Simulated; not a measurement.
# GaN (6H polytype, cell built by hand): band edges, effective masses and transport

How do electrons and holes move in GaN (6H polytype, cell built by hand)? Find the band edges, their curvature and the transport coefficients against doping.

Method: DFT r2SCAN, scalar-relativistic, plane waves, PAW; PAW set soft_1.

Experimental background.

“Vacancy defect in bulk and at (10overline10) surface of GaN: A combined first-principles theoretical and experimental analysis” (2017, arxiv:1710.05670) quotes from earlier work for GaN, wurtzite (bulk w-GaN, literature): lattice constant a (a, Expt. column of Table I) 3.189 Å.

For GaN, wurtzite (literature experimental value, sample not described, 2 K), “On the origin of Blue Luminescence in Mg doped GaN” (2017, arxiv:1708.04036) quotes earlier work: band gap (band gap at 2 K) 3.51 eV [Literature value quoted for comparison without method or sample details; may be an …].

“Temperature dependent photon emission spectra of free excitons in phonon field of GaN” (2005, arxiv:cond-mat/0501724) quotes from earlier work for GaN, wurtzite (literature value used as model input): effective mass (electron effective mass, quoted measured value) 0.2 m0 [literature value quoted in passing as well measured; method, direction and temperature …].

## Step 1: Set-up

It takes space group P6_3mc (No. 186, hexagonal). The conventional cell has a = 3.189 Å, b = 3.189 Å, c = 15.623 Å, α = 90.00°, β = 90.00°, γ = 120.00°. Ga has 4 N at 1.95 Å nearest. Nearest to Ga lie 4 N at 1.95 Å. Nearest to N lie 4 Ga at 1.95 Å. N has 4 Ga at 1.95 Å nearest. Nearest to N lie 4 Ga at 1.95 Å. Farther neighbours and most contacts between anions are not listed.

Coordinates:

```xyz
12
Lattice="3.1890 0.0000 0.0000 -1.5945 2.7618 0.0000 0.0000 0.0000 15.6228" Properties=species:S:1:pos:R:3 pbc="T T T"
Ga    0.0000    0.0000    0.0000
Ga    0.0000    1.8412    2.6038
Ga    1.5945    0.9206    5.2076
Ga    0.0000    0.0000    7.8114
Ga    1.5945    0.9206   10.4152
Ga    0.0000    1.8412   13.0190
N     0.0000    0.0000    1.9529
N     0.0000    1.8412    4.5567
N     1.5945    0.9206    7.1605
N     0.0000    0.0000    9.7643
N     1.5945    0.9206   12.3681
N     0.0000    1.8412   14.9719
```

## Step 2: A first look on a coarse mesh

A coarse mesh with broad smearing shows cheaply whether there is a gap and how far the cell is from rest. The later settings follow from it.

input.yaml

```yaml
crystal:
  lattice:
    - [3.189, 0.0, 0.0]
    - [-1.5945, 2.761755, 0.0]
    - [0.0, 0.0, 15.622846]
  atoms:
    - { symbol: Ga, position: [0.0, 0.0, 0.0] }
    - { symbol: Ga, position: [0.333333, 0.666667, 0.166667] }
    - { symbol: Ga, position: [0.666667, 0.333333, 0.333333] }
    - { symbol: Ga, position: [0.0, 0.0, 0.5] }
    - { symbol: Ga, position: [0.666667, 0.333333, 0.666667] }
    - { symbol: Ga, position: [0.333333, 0.666667, 0.833333] }
    - { symbol: "N", position: [0.0, 0.0, 0.125] }
    - { symbol: "N", position: [0.333333, 0.666667, 0.291667] }
    - { symbol: "N", position: [0.666667, 0.333333, 0.458333] }
    - { symbol: "N", position: [0.0, 0.0, 0.625] }
    - { symbol: "N", position: [0.666667, 0.333333, 0.791667] }
    - { symbol: "N", position: [0.333333, 0.666667, 0.958333] }
kpoints:
  mp_grid: { grid: [6, 6, 2] }
hamiltonian:
  xc: r2scan
  pseudopotentials: { kind: paw, paw: { folder: soft_1 } }
scf:
  occupations: { method: gaussian, width: 0.1 }
output:
  forces: true
  stress: true
  eigenvalues: true
basis:
  ecutwfc: 600.0
```

On the command line:

```console
dft run input.yaml --threads 4 --pin off --max-ram 10240MiB --backend cpu --events-out ev --progress --plain --runs-dir out
```

Numbers of over 12 decimals in the logs are rounded to 6 here.

The log of the run:

```text
Warning: the atoms were moved onto the symmetric positions of the space group found under crystal.symmetry.tolerance 1.0e-5 (fractional; no operation is sought that the atoms, as they stand in a round, miss by more than twice it, and no atom is moved by as much as it), and the run uses the moved positions. Before a round's move an operation carried an atom to 3.19e-6 Å from where it should land, the largest such dist [...]
Engine: dft, x86_64-unknown-linux-gnu
Pseudopotentials: kind: paw
Pseudopotential: Ga, paw, valence charge 13, recommended cutoff 500 eV (meta_gga), soft_1/Ga.paw
Pseudopotential: N, paw, valence charge 5, recommended cutoff 500 eV (meta_gga), soft_1/N.paw
Functional definition: r2SCAN
  parameter k0 = 0.174
  parameter k1 = 0.065
  parameter a1 = 4.9479
  exchange = r2scan_x(k0 = k0, k1 = k1, a1 = a1)
  correlation = r2scan_c
Crystal: 12 atoms, lattice volume = 137.594 Å³
Basis set: ecut = 600 eV, 4611 PW (Γ), exchange–correlation on 108×108×500 points (64 copies of the dense FFT grid, shifted against one another)
Bands: 66, of which v1, the nominal top of the filled ones, is band 54 counted from 1 (53 counted from 0)
Symmetry: 12 space group operations
Space group: P63mc (ITA 186), of the structure as read, at distance tolerance 5.2e-5 Å
k-points: 14 of 72
Non-local potential: Ga, projectors of the file, l = 0: 2, l = 1: 2, l = 2: 3, l = 3: 1
Non-local potential: N, projectors of the file, l = 0: 2, l = 1: 2, l = 2: 1
PAW form: soft (Blöchl's): semilocal exchange-correlation on the pseudo side does not see the compensation charge
PAW frozen core: Ga, regenerated for the run's functional (the file was generated under x = pbe(κ = 0.804, μ = 0.219515), c = pbe(β = 0.066725))
PAW frozen core: N, regenerated for the run's functional (the file was generated under x = pbe(κ = 0.804, μ = 0.219515), c = pbe(β = 0.066725))
PAW one-centre angular grid: Ga, 590 points (default); XC on 160 Gauss nodes
PAW one-centre angular grid: N, 302 points (default); XC on 160 Gauss nodes
Initial density: superposition of atomic densities (chi_scale 0.1, normalization cell, long waves kept (reshape's long-wave potential 0.00 eV rms))
Initial wavefunctions: pseudopotential atomic-orbital guess
Functional: x = r2scan, c = r2scan; τ floored in thin density (d = 2e-4 eV/Å³)
SCF iter   1: F=—  HF=-25061.115185 eV  |F-HF|=—  |Δ(HF+E_count)|=         —  Δρ=1.15e-1  dr2=1.46e1  dr2_τ=1.68e0  ethr=3.10e-3  ⟨swp⟩=5.4  Hψ=2971  notcnv=0
preconditioner: auto → Resta (q_TF=auto, 2.620 Å⁻¹)  ε∞=4.4  [insulator: Δε(μ)=2.732 eV  Ē_g=17.810 eV  σ=0.100 eV  W_gap=1.00  n_scr=54 (ndim 8)  ℏωp=32.9 eV  f_vac=0.000  D(μ)=0.00/eV (n_scr^D=0)  ε∞_Penn≈4.4]
SCF iter   2: F=—  HF=-25058.068474 eV  |F-HF|=—  |Δ(HF+E_count)|=    3.05e0  Δρ=5.17e-2  dr2=2.03e0  dr2_τ=2.16e-1  ethr=3.10e-3  ⟨swp⟩=2.8  Hψ=1943  notcnv=0  defer=90
SCF iter   3: F=—  HF=-25058.294374 eV  |F-HF|=—  |Δ(HF+E_count)|=   2.26e-1  Δρ=1.78e-2  dr2=3.35e-1  dr2_τ=2.37e-2  ethr=1.88e-3  ⟨swp⟩=2.0  Hψ=912  notcnv=0  defer=34
automatic band count: iteration 3 solves 62 bands in place of 66: the levels show a gap, and the empty bands left out lie too high to hold charge; the band table lists the bands solved (type scf.n_extra_bands for more)
SCF iter   4: F=—  HF=-25058.278874 eV  |F-HF|=—  |Δ(HF+E_count)|=   1.55e-2  Δρ=3.63e-3  dr2=1.16e-2  dr2_τ=7.34e-4  ethr=3.10e-4  ⟨swp⟩=2.1  Hψ=1200  notcnv=0  defer=34
SCF iter   5: F=—  HF=-25058.289713 eV  |F-HF|=—  |Δ(HF+E_count)|=   1.08e-2  Δρ=2.20e-3  dr2=4.36e-3  dr2_τ=1.66e-4  ethr=1.07e-5  ⟨swp⟩=2.0  Hψ=1621  notcnv=0  defer=34
SCF iter   6: F=—  HF=-25058.285406 eV  |F-HF|=—  |Δ(HF+E_count)|=   4.31e-3  Δρ=4.36e-4  dr2=3.06e-4  dr2_τ=1.28e-5  ethr=4.04e-6  ⟨swp⟩=2.0  Hψ=1582  notcnv=0  defer=34
SCF iter   7: F=—  HF=-25058.285482 eV  |F-HF|=—  |Δ(HF+E_count)|=   7.62e-5  Δρ=1.37e-4  dr2=2.66e-5  dr2_τ=1.39e-6  ethr=2.83e-7  ⟨swp⟩=2.0  Hψ=1568  notcnv=0  defer=34
SCF iter   8: F=—  HF=-25058.285465 eV  |F-HF|=—  |Δ(HF+E_count)|=   1.76e-5  Δρ=3.38e-5  dr2=1.55e-6  dr2_τ=1.80e-7  ethr=2.47e-8  ⟨swp⟩=2.0  Hψ=1614  notcnv=0  defer=34
SCF iter   9: F=—  HF=-25058.285465 eV  |F-HF|=—  |Δ(HF+E_count)|=   9.28e-8  Δρ=1.84e-5  dr2=4.47e-7  dr2_τ=6.32e-8  ethr=1.44e-9  ⟨swp⟩=2.0  Hψ=1586  notcnv=0  defer=34
SCF iter  10: F=-25058.285465 eV  HF=-25058.285465 eV  |F-HF|=1.56e-8  |Δ(HF+E_count)|=   9.03e-8  Δρ=5.09e-6  dr2=3.59e-8  dr2_τ=9.17e-10  ethr=9.26e-11  ⟨swp⟩=9.6  Hψ=3817  notcnv=0
SCF 1 converged in 10 iterations: F = -25058.285465 eV  dr2 = 3.59e-8
  greatest PAW one-centre occupation: 0.994 electrons in one spin orbital (limit 2), on the Ga atom at site 1 (counted from 0), in its partial waves of l = 2
SCF converged after 10 iterations
Free energy (F): -25058.285465 eV
Harris-Foulkes:  -25058.285465 eV  (|F-HF|=1.56e-8)
Internal energy: -25058.285465 eV  (E = F + TS)
E sigma→0 (E₀):  -25058.285465 eV
Fermi energy:    10.425647 eV
--- Per-component energies (eV) ---
  E_band       = -102.311358
  E_kinetic    = 1440.859668
  E_local      = -8519.714458  (includes V_loc(G=0)·N_el)
  E_nonlocal   = -317.324202
  E_hartree    = 5401.232014
  E_xc         = -694.392358
  E_vxc        = -839.139291  (∫ρ·V_xc dr)
  E_paw        = -12849.730025  (= ΣΔE_a)
  E_vpaw       = -2715.236181  (= ΣTr[D̂ρ^β])
  E_aug_tail   = 0.000010  (compensation charges beyond the density's cutoff)
  E_vtau       = 45.783543  (kinetic-family band-sum trace: ∫τ·v_τ [+ j·A + Jᵃ·Aᵃ] dr)
  E_ewald      = -9515.120332
  E_core_change = -4.095781  (= ΣΔE_core)
  E_smearing   = -0.000000  (= −TS)
  E_closure    = 0.000000  (closes the sum)
  Σ components = -25058.285465   (vs F -25058.285465, Δ=0.00e0)
--- Forces (eV/Å), atoms counted from 1 ---
  atom   1  Ga     0.00000000    -0.00000000     0.01602626
  atom   2  Ga     0.00000000     0.00000000    -0.06949336
  atom   3  Ga     0.00000000     0.00000000    -0.03095329
  atom   4  Ga     0.00000000     0.00000000     0.01602626
  atom   5  Ga     0.00000000    -0.00000000    -0.06949336
  atom   6  Ga    -0.00000000    -0.00000000    -0.03095329
  atom   7  N      0.00000000     0.00000000     0.04086730
  atom   8  N      0.00000000     0.00000000     0.03176310
  atom   9  N      0.00000000     0.00000000     0.01178269
  atom  10  N     -0.00000000    -0.00000000     0.04086730
  atom  11  N     -0.00000000    -0.00000000     0.03176310
  atom  12  N     -0.00000000    -0.00000000     0.01178269
  max |Σ_I F_I| component: 1.46e-5 eV/Å
--- Stress (GPa, compression-positive) ---
       -1.557780       0.000000       0.000000
        0.000000      -1.557780      -0.000000
        0.000000       0.000000      -1.637147
  P = ⅓ Tr σ = -1.5842 GPa (-15.842 kbar)
--- Band table (eV; the first three rows and the last of 14) ---
  k-point 0: bands = [... 50 lower, 9.0814, 9.3159, 9.3421, 9.3421, 11.5060, 13.0924, 13.2644, 14.1883, ... 4 higher]
  k-point 1: bands = [... 50 lower, 9.2662, 9.2662, 9.2662, 9.2662, 12.1662, 12.1662, 13.9302, 13.9302, ... 4 higher]
  k-point 2: bands = [... 50 lower, 8.7270, 8.7596, 9.0597, 9.1018, 13.0796, 14.0062, 14.1384, 15.2866, ... 4 higher]
  k-point 13: bands = [... 50 lower, 7.2373, 7.2373, 7.4552, 7.4552, 15.5693, 15.5693, 15.9144, 15.9144, ... 4 higher]
```

Elapsed: 18 s, on 4 threads of Intel Xeon at 2.50GHz (Skylake/Cascade Lake), shared host; peak memory 0.9 GiB; 55 s of CPU time.

A gap read on the k-mesh alone can miss the band edges.

Numbers from this step:

| Quantity | Value |
| --- | --- |
| free energy | -25058.2855 eV |
| pressure | -1.584 GPa |
| energy per atom | -2088.1905 eV |
| volume per atom | 11.47 Å³/atom |
| VBM k | 0, 0, 0 |
| CBM k | 0, 0, 0 |
| gap on the ground-state mesh | 2.164 eV |
| direct gap on the ground-state mesh | 2.164 eV |

Force by atom:

```tsv
atom	x (eV/Å)	y (eV/Å)	z (eV/Å)	size
Ga1	0.0000	0.0000	0.0160	0.0160
Ga2	0.0000	0.0000	-0.0695	0.0695
Ga3	0.0000	0.0000	-0.0310	0.0310
Ga4	0.0000	0.0000	0.0160	0.0160
Ga5	0.0000	0.0000	-0.0695	0.0695
Ga6	0.0000	0.0000	-0.0310	0.0310
N7	0.0000	0.0000	0.0409	0.0409
N8	0.0000	0.0000	0.0318	0.0318
N9	0.0000	0.0000	0.0118	0.0118
N10	0.0000	0.0000	0.0409	0.0409
N11	0.0000	0.0000	0.0318	0.0318
N12	0.0000	0.0000	0.0118	0.0118
```

The cell starts stretched (-1.6 GPa), and the mesh shows a gap of 2.16 eV.

(Part 1 of 3 ends here.)

[Launcher and loader lines and one remark on files are left out of these logs.]

[Logs are printed without paths, hosts, clocks, repeated set-up lines and the standing remarks that a program may print on its own settings, such as how far it seeks lower states.]

[Hosts, paths, dates, database ids (printed as entryN), source tags and the programs' standing remarks are cut or masked in the printed files.]
